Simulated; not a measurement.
# Phonons of ZrRh (Pm-3m) against volume

Does ZrRh (Pm-3m) expand much on heating, by its phonons?

Main program and level: unnamed code; DFT PBEsol, scalar-relativistic, plane waves, PAW; PAW set soft_1.

## (1) The structure

The structure is cubic, space group Pm-3m (No. 221). Conventional cell: a = 3.254 Å, b = 3.254 Å, c = 3.254 Å, α = 90.00°, β = 90.00°, γ = 90.00°. Nearest to Zr lie 8 Rh at 2.82 Å. Rh has 8 Zr at 2.82 Å nearest. Farther neighbours are not listed.

Coordinates:

```cif
data_structure
_symmetry_space_group_name_H-M 'Pm-3m'
_symmetry_Int_Tables_number 221
_cell_length_a 3.2539
_cell_length_b 3.2539
_cell_length_c 3.2539
_cell_angle_alpha 90.000
_cell_angle_beta 90.000
_cell_angle_gamma 90.000
_cell_volume 34.45
loop_
_atom_site_label
_atom_site_type_symbol
_atom_site_symmetry_multiplicity
_atom_site_Wyckoff_symbol
_atom_site_fract_x
_atom_site_fract_y
_atom_site_fract_z
_atom_site_occupancy
Zr1 Zr 1 b 0.50000 0.50000 0.50000 1
Rh1 Rh 1 a 0.00000 0.00000 0.00000 1
```

## (2) The dispersion

The cell comes from relaxations at this level that are not shown. Stability and thermal properties need the whole zone. Linear response on a 4×4×4 q mesh gives force constants as far as a supercell of that size would.

The input, input.yaml:

```yaml
crystal:
  lattice:
    - [3.2539339008, 0.0, 0.0]
    - [0.0, 3.2539339008, 0.0]
    - [0.0, 0.0, 3.2539339008]
  atoms:
    - { symbol: Zr, position: [0.5, 0.5, 0.5] }
    - { symbol: Rh, position: [0.0, 0.0, 0.0] }
kpoints:
  mp_grid: { grid: [16, 16, 16] }
hamiltonian:
  xc: pbesol
  pseudopotentials: { kind: paw, paw: { folder: soft_1 }, xc_functional: pbe }
scf:
  occupations: { method: methfessel_paxton, width: 0.2 }
output:
  eigenvalues: true
phonons:
  method: dfpt
  qmesh: [4, 4, 4]
  temperatures: { t_max: 1000, t_step: 50 }
  qpath:
    path:
      - [[0.0, 0.0, 0.0], [0.0, 0.5, 0.0], [0.5, 0.5, 0.0], [0.0, 0.0, 0.0], [0.5, 0.5, 0.5], [0.0, 0.5, 0.0]]
      - [[0.5, 0.5, 0.5], [0.5, 0.5, 0.0]]
    npoints: 10
```

On the command line:

```console
dft run input.yaml --threads 4 --pin off --max-ram 10240MiB --backend cpu --events-out ev --progress --plain --runs-dir out
```

Numbers of over 12 decimals in the logs are rounded to 6 here.

Output:

```text
Engine: dft, aarch64-unknown-linux-gnu
Pseudopotentials: kind: paw
Pseudopotential: Zr, paw, valence charge 12, recommended cutoff 420 eV (normal), soft_1/Zr.paw
Pseudopotential: Rh, paw, valence charge 17, recommended cutoff 420 eV (normal), soft_1/Rh.paw
Functional definition: PBEsol
  exchange = pbesol_x
  correlation = pbesol_c
Crystal: 2 atoms, lattice volume = 34.453 Å³
Basis set: ecut = 420 eV, 691 PW (Γ), exchange–correlation on 48×48×48 points (8 copies of the dense FFT grid, shifted against one another)
Bands: 19, of which v1, the nominal top of the filled ones, is band 15 counted from 1 (14 counted from 0)
Symmetry: 48 space group operations
k-points: 165 of 4096
Non-local potential: Zr, projectors of the file, l = 0: 3, l = 1: 2, l = 2: 2, l = 3: 1
Non-local potential: Rh, projectors of the file, l = 0: 3, l = 1: 2, l = 2: 2, l = 3: 1
PAW form: soft (Blöchl's): semilocal exchange-correlation on the pseudo side does not see the compensation charge
PAW frozen core: Zr, regenerated for the run's functional, and the local potential with it (the file was generated under x = pbe(κ = 0.804, μ = 0.219515), c = pbe(β = 0.066725))
PAW frozen core: Rh, regenerated for the run's functional, and the local potential with it (the file was generated under x = pbe(κ = 0.804, μ = 0.219515), c = pbe(β = 0.066725))
PAW one-centre angular grid: Zr, 590 points (default); XC on 64 Gauss nodes
PAW one-centre angular grid: Rh, 590 points (default); XC on 64 Gauss nodes
Initial density: superposition of atomic densities (chi_scale 0.1, normalization cell, long waves kept (reshape's long-wave potential 0.00 eV rms))
Initial wavefunctions: pseudopotential atomic-orbital guess
Functional: x = pbesol(κ = 0.804, μ = 0.123457), c = pbesol(β = 0.046)
SCF iter   1: F=—  HF=-10474.904607 eV  |F-HF|=—  |Δ(HF+E_count)|=         —  Δρ=3.15e-1  dr2=5.79e1  ethr=3.10e-3  ⟨swp⟩=4.1  Hψ=12153  notcnv=0
preconditioner: auto → none  [metal: Δε(μ)=0.014 eV  Ē_g=4.864 eV  σ=0.200 eV  W_gap=0.06  n_scr=6 (ndim 8)  ℏωp=22.8 eV  f_vac=0.000  D(μ)=2.05/eV (n_scr^D=18)  sad-step TF]
SCF iter   2: F=—  HF=-10471.644586 eV  |F-HF|=—  |Δ(HF+E_count)|=    3.26e0  S|Δr|=    0.00e0  Δρ=2.19e-1  dr2=3.03e1  ethr=3.10e-3  ⟨swp⟩=2.1  Hψ=7270  notcnv=0
SCF iter   3: F=—  HF=-10468.966710 eV  |F-HF|=—  |Δ(HF+E_count)|=    2.68e0  S|Δr|=    0.00e0  Δρ=3.54e-2  dr2=1.32e-1  ethr=3.10e-3  ⟨swp⟩=3.7  Hψ=6963  notcnv=0
SCF iter   4: F=—  HF=-10468.946859 eV  |F-HF|=—  |Δ(HF+E_count)|=   1.99e-2  S|Δr|=    0.00e0  Δρ=6.29e-3  dr2=1.05e-2  ethr=4.56e-4  ⟨swp⟩=1.0  Hψ=4473  notcnv=0
SCF iter   5: F=—  HF=-10468.945451 eV  |F-HF|=—  |Δ(HF+E_count)|=   1.41e-3  S|Δr|=    0.00e0  Δρ=2.76e-3  dr2=2.86e-3  ethr=3.63e-5  ⟨swp⟩=2.3  Hψ=5029  notcnv=0  defer=1
SCF iter   6: F=—  HF=-10468.945083 eV  |F-HF|=—  |Δ(HF+E_count)|=   3.68e-4  S|Δr|=    0.00e0  Δρ=4.87e-4  dr2=1.37e-4  ethr=9.86e-6  ⟨swp⟩=1.1  Hψ=3230  notcnv=0  defer=1
SCF iter   7: F=—  HF=-10468.945066 eV  |F-HF|=—  |Δ(HF+E_count)|=   1.65e-5  S|Δr|=    0.00e0  Δρ=5.19e-5  dr2=6.22e-7  ethr=4.71e-7  ⟨swp⟩=1.8  Hψ=3885  notcnv=0  defer=1
SCF iter   8: F=—  HF=-10468.945068 eV  |F-HF|=—  |Δ(HF+E_count)|=   2.31e-6  S|Δr|=    0.00e0  Δρ=1.45e-5  dr2=1.01e-7  ethr=2.14e-9  ⟨swp⟩=2.0  Hψ=5267  notcnv=0  defer=1
SCF iter   9: F=—  HF=-10468.945068 eV  |F-HF|=—  |Δ(HF+E_count)|=   1.21e-8  S|Δr|=    0.00e0  Δρ=9.67e-7  dr2=2.94e-10  ethr=3.48e-10  ⟨swp⟩=1.2  Hψ=3355  notcnv=0  defer=1
SCF iter  10: F=-10468.945068 eV  HF=-10468.945068 eV  |F-HF|=7.28e-12  |Δ(HF+E_count)|=  1.02e-10  S|Δr|=    0.00e0  Δρ=1.31e-7  dr2=8.31e-12  ethr=1.00e-12  ⟨swp⟩=4.0  Hψ=15438  notcnv=0
SCF 1 converged in 10 iterations: F = -10468.945068 eV  dr2 = 8.31e-12
  greatest PAW one-centre occupation: 0.999 electrons in one spin orbital (limit 2), on the Rh atom at site 1 (counted from 0), in its partial waves of l = 0
phonons: the bands overlap, so this run is a metal and interpolates without the dipole-dipole term. If the crystal is really an insulator or semiconductor, its LO-TO splitting is missing
NSCF: frozen V_eff on 165 k-points
NSCF: frozen V_eff on 405 k-points
DFPT response loops at q = (0, 0, 0) (fractional): preconditioner auto → Kerker (q_TF=auto, 2.651 Å⁻¹) (partly filled bands, converged f_vac=0.000); β = 1.00, the filter's whole step (`scf.mixing.beta` (0.50) is not read by the response loops under this deck's `scf.mixing.preconditioner`; to damp them name `kerker` or `kerker_dos`, under which they read `scf.mixing.beta`, and type it under 1.00, their step now; both keys bind the ground state too); Broyden in place of MSR1
NSCF: frozen V_eff on 2592 k-points
DFPT response loops at q = (0, 0, 0.25) (fractional): mixed as the last ones told, above
NSCF: frozen V_eff on 1458 k-points
DFPT response loops at q = (0, 0, -0.5) (fractional): mixed as the last ones told, above
NSCF: frozen V_eff on 4608 k-points
DFPT response loops at q = (0, 0.25, 0.25) (fractional): mixed as the last ones told, above
NSCF: frozen V_eff on 2592 k-points
DFPT response loops at q = (0, 0.25, -0.5) (fractional): mixed as the last ones told, above
NSCF: frozen V_eff on 1458 k-points
DFPT response loops at q = (0, -0.5, -0.5) (fractional): mixed as the last ones told, above
NSCF: frozen V_eff on 4352 k-points
DFPT response loops at q = (0.25, 0.25, 0.25) (fractional): mixed as the last ones told, above
NSCF: frozen V_eff on 4608 k-points
DFPT response loops at q = (0.25, 0.25, -0.5) (fractional): mixed as the last ones told, above
NSCF: frozen V_eff on 2592 k-points
DFPT response loops at q = (0.25, -0.5, -0.5) (fractional): mixed as the last ones told, above
NSCF: frozen V_eff on 810 k-points
DFPT response loops at q = (-0.5, -0.5, -0.5) (fractional): mixed as the last ones told, above
SCF converged after 10 iterations
Stability not checked: this state was not tested for a lower state beside it, because cold or Methfessel-Paxton smearing, or corrected tetrahedra, fill the levels in a way that the test cannot read (fill_not_monotonic; see scf.lower_state_search)
Free energy (F): -10468.945068 eV
Harris-Foulkes:  -10468.945068 eV  (|F-HF|=7.28e-12)
Internal energy: -10468.942110 eV  (E = F + TS)
E sigma→0 (E₀):  -10468.944329 eV
Entropy (-TS):   -0.002958 eV (-1.479 meV/atom)
Fermi energy:    18.724992 eV
--- Per-component energies (eV) ---
  E_band       = -194.814716
  E_kinetic    = 856.367088
  E_local      = -2303.521189  (includes V_loc(G=0)·N_el)
  E_nonlocal   = 377.300016
  E_hartree    = 849.386463
  E_xc         = -355.540304
  E_vxc        = -436.687869  (∫ρ·V_xc dr)
  E_paw        = -6451.065923  (= ΣΔE_a)
  E_vpaw       = -387.045763  (= ΣTr[D̂ρ^β])
  E_aug_tail   = 0.000048  (compensation charges beyond the density's cutoff)
  E_ewald      = -3442.310230
  E_core_change = 0.441921  (= ΣΔE_core)
  E_smearing   = -0.002958  (= −TS)
  E_closure    = -0.000000  (closes the sum)
  Σ components = -10468.945068   (vs F -10468.945068, Δ=0.00e0)
--- Band table (eV; the first three rows and the last of 165) ---
  k-point 0: bands = [... 11 lower, 16.3054, 16.3054, 16.3054, 19.8272, 19.8272, 23.0510, 23.0510, 23.0510]
  k-point 1: bands = [... 11 lower, 16.2982, 16.2982, 16.3235, 19.7503, 19.8574, 22.7816, 22.7816, 23.0090]
  k-point 2: bands = [... 11 lower, 16.2791, 16.2791, 16.3761, 19.5289, 19.9375, 22.1765, 22.1765, 22.8891]
  k-point 164: bands = [... 11 lower, 16.4438, 16.4438, 16.4438, 17.7456, 17.7456, 23.6558, 23.6558, 24.3634]
--- Phonons (Γ-DFPT): 2 representative perturbations + reference (Σ response iterations 6) ---
  ASR residual: 5.625e-5 → 0.000e0 eV/Å²; symmetrization residual: 2.390e-5 eV/Å²
  ASR residual per site (eV/Å²): 5.62e-5 3.88e-5
  Γ frequencies (cm⁻¹): 0.00 0.00 0.00 163.46 163.46 163.46
--- Phonons (arbitrary-q DFPT): 10 irreducible q on the 4×4×4 mesh ---
  q = [0.0000, 0.0000, 0.0000] (star 1, of the zone-centre solve; hermiticity 1.01e-5, symmetrization 2.02e-12): -0.00 -0.00 0.00 163.46 163.46 163.46
  q = [0.0000, 0.0000, 0.2500] (star 6, 4 solved perturbations in 4032 linear systems a pass and spin channel, the states on 1296 of 4096 k-point pairs; hermiticity 4.32e-6, symmetrization 9.85e-14): 52.76 52.76 96.85 149.34 149.34 165.39
  q = [0.0000, 0.0000, -0.5000] (star 3, 4 solved perturbations in 2268 linear systems a pass and spin channel, the states on 729 of 4096 k-point pairs; hermiticity 2.67e-14, symmetrization 3.51e-13): 86.25 86.25 103.04 103.04 115.07 223.08
  q = [0.0000, 0.2500, 0.2500] (star 12, 4 solved perturbations in 7056 linear systems a pass and spin channel, the states on 2304 of 4096 k-point pairs; hermiticity 3.88e-6, symmetrization 1.34e-13): 41.40 66.83 67.80 134.33 156.39 174.35
  q = [0.0000, 0.2500, -0.5000] (star 12, 6 solved perturbations on 1296 of 4096 k-point pairs; hermiticity 3.87e-6, symmetrization 1.64e-14): 44.27 68.92 83.31 115.51 162.32 213.66
  q = [0.0000, -0.5000, -0.5000] (star 3, 4 solved perturbations in 2268 linear systems a pass and spin channel, the states on 729 of 4096 k-point pairs; hermiticity 4.85e-6, symmetrization 1.26e-13): 53.39 53.39 70.03 123.96 198.31 198.31
  q = [0.2500, 0.2500, 0.2500] (star 8, 2 solved perturbations on 2176 of 4096 k-point pairs; hermiticity 1.60e-6, symmetrization 2.31e-13): -49.84 35.55 35.55 159.68 162.53 162.53
  q = [0.2500, 0.2500, -0.5000] (star 12, 4 solved perturbations in 7056 linear systems a pass and spin channel, the states on 2304 of 4096 k-point pairs; hermiticity 2.80e-6, symmetrization 3.68e-13): 28.20 65.82 74.31 141.21 160.09 203.73
  q = [0.2500, -0.5000, -0.5000] (star 6, 4 solved perturbations in 4032 linear systems a pass and spin channel, the states on 1296 of 4096 k-point pairs; hermiticity 3.91e-6, symmetrization 1.16e-13): 51.53 78.63 78.63 152.70 195.44 195.44
  q = [-0.5000, -0.5000, -0.5000] (star 1, 2 solved perturbations on 405 of 4096 k-point pairs; hermiticity 5.59e-14, symmetrization 2.47e-12): 74.58 74.58 74.58 192.39 192.39 192.39
  sum rule: each row above includes the acoustic sum rule's correction from the zone centre's row sums; it moved no ω² by more than (0.41 cm⁻¹)²
  mesh force constants: q→R imaginary residual 1.97e-18; ASR residual 5.625e-5 → 0.000e0 eV/Å²; symmetrization residual 3.553e-15 eV/Å²
  interpolated dispersion: 62 rows × 6 modes
  density of states and harmonic sums: on the 20×20×20 q-mesh, interpolated from the force constants of a 4×4×4 supercell (no non-analytic term)
  largest difference from the sums on the solved wave vectors: F 2.43e-2 eV, S 3.10e-5 and C_V 7.41e-6 eV/K
  zero-point energy: 0.041226 eV/cell   skipped modes (ω ≤ 0): 28, of them read as no rigid motion or as one in doubt: 25 (9.350e-2 modes/cell left out, lowest -49.84 cm⁻¹)   left out of the sums: 1.56e-2 of the cell's modes: C_V's classical limit lies that fraction below 3 k_B per atom; for a crystal, a wire or a layer, F and S can be off by more, and a phonons.interpolated_qmesh denser along its periods is the remedy for the sampling
```

The job ended after 10 min (4 threads of Arm Neoverse V1, shared host; peak memory 3.6 GiB; 39 min of CPU time).

The column dr2 measures how far the density is from self-consistency, as an energy; F and HF (Harris–Foulkes) agree once it is small.

This step gave:

| Quantity | Value |
| --- | --- |
| volume per atom | 17.23 Å³ |
| gap on the k-mesh | 0 eV |
| sum-rule residual before enforcement | 5.62e-5 eV/Å² |
| lowest frequency on the path | -49.84 cm⁻¹ |
| point group | m-3m |
| highest frequency on the path or at a solved wavevector | 223.1 cm⁻¹ |
| highest optical mode at the zone centre (no LO-TO term) | 163.5 cm⁻¹ |
| lowest optical zone-centre mode | 163.5 cm⁻¹ |
| lowest mode on the q mesh (acoustic modes at Γ apart) | -49.84 cm⁻¹ |

Frequencies (cm⁻¹) solved at each irreducible wavevector; negative means imaginary. Frequencies by wavevector, by row:

```
q in reciprocal lattice units  star  mode 1  mode 2  mode 3  mode 4  mode 5  mode 6
                        0 0 0     1       0       0       0   163.5   163.5   163.5
                     0 0 0.25     6    52.8    52.8    96.8   149.3   149.3   165.4
                     0 0 -0.5     3    86.2    86.2     103     103   115.1   223.1
                  0 0.25 0.25    12    41.4    66.8    67.8   134.3   156.4   174.3
                  0 0.25 -0.5    12    44.3    68.9    83.3   115.5   162.3   213.7
                  0 -0.5 -0.5     3    53.4    53.4      70     124   198.3   198.3
               0.25 0.25 0.25     8   -49.8    35.5    35.5   159.7   162.5   162.5
               0.25 0.25 -0.5    12    28.2    65.8    74.3   141.2   160.1   203.7
               0.25 -0.5 -0.5     6    51.5    78.6    78.6   152.7   195.4   195.4
               -0.5 -0.5 -0.5     1    74.6    74.6    74.6   192.4   192.4   192.4
```

Symmetry leaves 10 wavevectors to solve. The lowest mode among them, the acoustic zeros apart, lies at q = (0.25, 0.25, 0.25) and is imaginary, 49.8i cm⁻¹, so the energy falls along it.

## (3) Relaxing at another volume, volume ratio 0.97

The volume is scaled by 0.97 and held; symmetry leaves nothing to relax, so this is a single point. The modes can then be followed against volume.

input.yaml, the sections that differ from step 2:

```yaml
crystal:
  lattice:
    - [3.2210636343, 0.0, 0.0]
    - [0.0, 3.2210636343, 0.0]
    - [0.0, 0.0, 3.2210636343]
  atoms:
    - { symbol: Zr, position: [0.5, 0.5, 0.5] }
    - { symbol: Rh, position: [0.0, 0.0, 0.0] }
output:
  forces: true
  stress: true
  eigenvalues: true
# kpoints, hamiltonian, scf: as in step 2
# phonons: removed
```

Output:

```text
[...]
Crystal: 2 atoms, lattice volume = 33.419 Å³
Basis set: ecut = 420 eV, 619 PW (Γ), exchange–correlation on 48×48×48 points (8 copies of the dense FFT grid, shifted against one another)
Bands: 19, of which v1, the nominal top of the filled ones, is band 15 counted from 1 (14 counted from 0)
Symmetry: 48 space group operations
[...]
k-points: 165 of 4096
[...]
--- Band table (eV; the first three rows and the last of 165) ---
  k-point 0: bands = [... 11 lower, 16.8948, 16.8948, 16.8948, 20.5457, 20.5457, 23.9042, 23.9042, 23.9042]
  k-point 1: bands = [... 11 lower, 16.8875, 16.8875, 16.9136, 20.4639, 20.5779, 23.6190, 23.6190, 23.8594]
  k-point 2: bands = [... 11 lower, 16.8683, 16.8683, 16.9683, 20.2290, 20.6642, 22.9829, 22.9829, 23.7317]
  k-point 164: bands = [... 11 lower, 17.0330, 17.0330, 17.0330, 18.4037, 18.4037, 24.5310, 24.5310, 25.2293]
[key lines of the parts left out:]
SCF converged after 9 iterations
Free energy (F): -10468.926695 eV
Fermi energy:    19.417348 eV
P = ⅓ Tr σ = 5.8534 GPa (58.534 kbar)
```

The job ended after 2 s (4 threads; peak memory 0.38 GiB).

Numbers from this step:

```yaml
pressure: 5.853 GPa
volume_per_atom: 16.71 Å³
```

The run ends at a pressure of 5.85 GPa.

## (4) Phonons at the other volume, volume ratio 0.97

The phonons are repeated at this volume on the same k and q meshes.

input.yaml: that of step 3 with these lines changed.

```diff
@@ -16,4 +16,11 @@
 output:
-  forces: true
-  stress: true
   eigenvalues: true
+phonons:
+  method: dfpt
+  qmesh: [4, 4, 4]
+  temperatures: { t_max: 1000, t_step: 50 }
+  qpath:
+    path:
+      - [[0.0, 0.0, 0.0], [0.0, 0.5, 0.0], [0.5, 0.5, 0.0], [0.0, 0.0, 0.0], [0.5, 0.5, 0.5], [0.0, 0.5, 0.0]]
+      - [[0.5, 0.5, 0.5], [0.5, 0.5, 0.0]]
+    npoints: 10
```

Output:

```text
[...]
Crystal: 2 atoms, lattice volume = 33.419 Å³
Basis set: ecut = 420 eV, 619 PW (Γ), exchange–correlation on 48×48×48 points (8 copies of the dense FFT grid, shifted against one another)
Bands: 19, of which v1, the nominal top of the filled ones, is band 15 counted from 1 (14 counted from 0)
Symmetry: 48 space group operations
k-points: 165 of 4096
[...]
SCF iter   1: F=—  HF=-10474.798173 eV  |F-HF|=—  |Δ(HF+E_count)|=         —  Δρ=3.14e-1  dr2=5.51e1  ethr=3.10e-3  ⟨swp⟩=4.2  Hψ=12145  notcnv=0
[...]
SCF iter  10: F=-10468.926695 eV  HF=-10468.926695 eV  |F-HF|=0.00e0  |Δ(HF+E_count)|=  4.37e-11  S|Δr|=    0.00e0  Δρ=1.15e-7  dr2=3.38e-12  ethr=1.00e-12  ⟨swp⟩=5.9  Hψ=14045  notcnv=0
SCF 1 converged in 10 iterations: F = -10468.926695 eV  dr2 = 3.38e-12
[...]
NSCF: frozen V_eff on 165 k-points
[...]
SCF converged after 10 iterations
[...]
Free energy (F): -10468.926695 eV
[...]
Internal energy: -10468.923816 eV  (E = F + TS)
E sigma→0 (E₀):  -10468.925975 eV
Entropy (-TS):   -0.002879 eV (-1.439 meV/atom)
Fermi energy:    19.417345 eV
[...]
--- Band table (eV; the first three rows and the last of 165) ---
  k-point 0: bands = [... 11 lower, 16.8948, 16.8948, 16.8948, 20.5457, 20.5457, 23.9042, 23.9042, 23.9042]
  k-point 1: bands = [... 11 lower, 16.8875, 16.8875, 16.9136, 20.4639, 20.5779, 23.6190, 23.6190, 23.8594]
  k-point 2: bands = [... 11 lower, 16.8683, 16.8683, 16.9683, 20.2290, 20.6642, 22.9829, 22.9829, 23.7317]
  k-point 164: bands = [... 11 lower, 17.0330, 17.0330, 17.0330, 18.4037, 18.4037, 24.5310, 24.5310, 25.2293]
[...]
ASR residual: 1.527e-4 → 0.000e0 eV/Å²; symmetrization residual: 1.732e-5 eV/Å²
  ASR residual per site (eV/Å²): 4.60e-5 1.53e-4
  Γ frequencies (cm⁻¹): 0.00 0.00 0.00 177.25 177.25 177.25
--- Phonons (arbitrary-q DFPT): 10 irreducible q on the 4×4×4 mesh ---
[...]
interpolated dispersion: 62 rows × 6 modes
[...]
```

It took 10 min on 4 threads; peak memory 3.4 GiB; 39 min of CPU time.

This step gave:

```
sum-rule residual before enforcement                    : 1.53e-4 eV/Å²
lowest frequency on the path                            : -56.61 cm⁻¹
highest frequency on the path or at a solved wavevector : 231.9 cm⁻¹
highest optical mode at the zone centre (no LO-TO term) : 177.2 cm⁻¹
lowest optical zone-centre mode                         : 177.2 cm⁻¹
lowest mode on the q mesh (acoustic modes at Γ apart)   : -56.61 cm⁻¹
```

Frequencies (cm⁻¹) solved at each irreducible wavevector; negative means imaginary. Frequencies by wavevector, by row:

```
q in reciprocal lattice units  star  mode 1  mode 2  mode 3  mode 4  mode 5  mode 6
                        0 0 0     1       0       0       0   177.2   177.2   177.2
                     0 0 0.25     6    56.6    56.6   104.2   161.7   161.7   176.1
                     0 0 -0.5     3    96.2    96.2   110.9   110.9   122.4   231.9
                  0 0.25 0.25    12    42.5    73.4    77.4   146.2   165.8   189.7
                  0 0.25 -0.5    12    54.2    69.3    94.4     124   176.4   225.9
                  0 -0.5 -0.5     3    57.3    57.3    84.8   132.9   213.4   213.4
               0.25 0.25 0.25     8   -56.6    41.6    41.6   170.8   174.9   174.9
               0.25 0.25 -0.5    12    41.7    68.8    88.3   149.8   174.6   216.2
               0.25 -0.5 -0.5     6      70    86.9    86.9   161.4     208     208
               -0.5 -0.5 -0.5     1    88.8    88.8    88.8   202.1   202.1   202.1
```

The highest optical mode at the zone centre (no LO-TO term) is 177.2 cm⁻¹, +13.8 cm⁻¹ against the base run.

[end of part 1 of 2]

[Logs are printed without paths, hosts, clocks, repeated set-up lines and the standing remarks that a program may print on its own settings, such as how far it seeks lower states.]

[Hosts, paths, dates, database ids (printed as entryN), source tags and the programs' standing remarks are cut or masked in the printed files.]
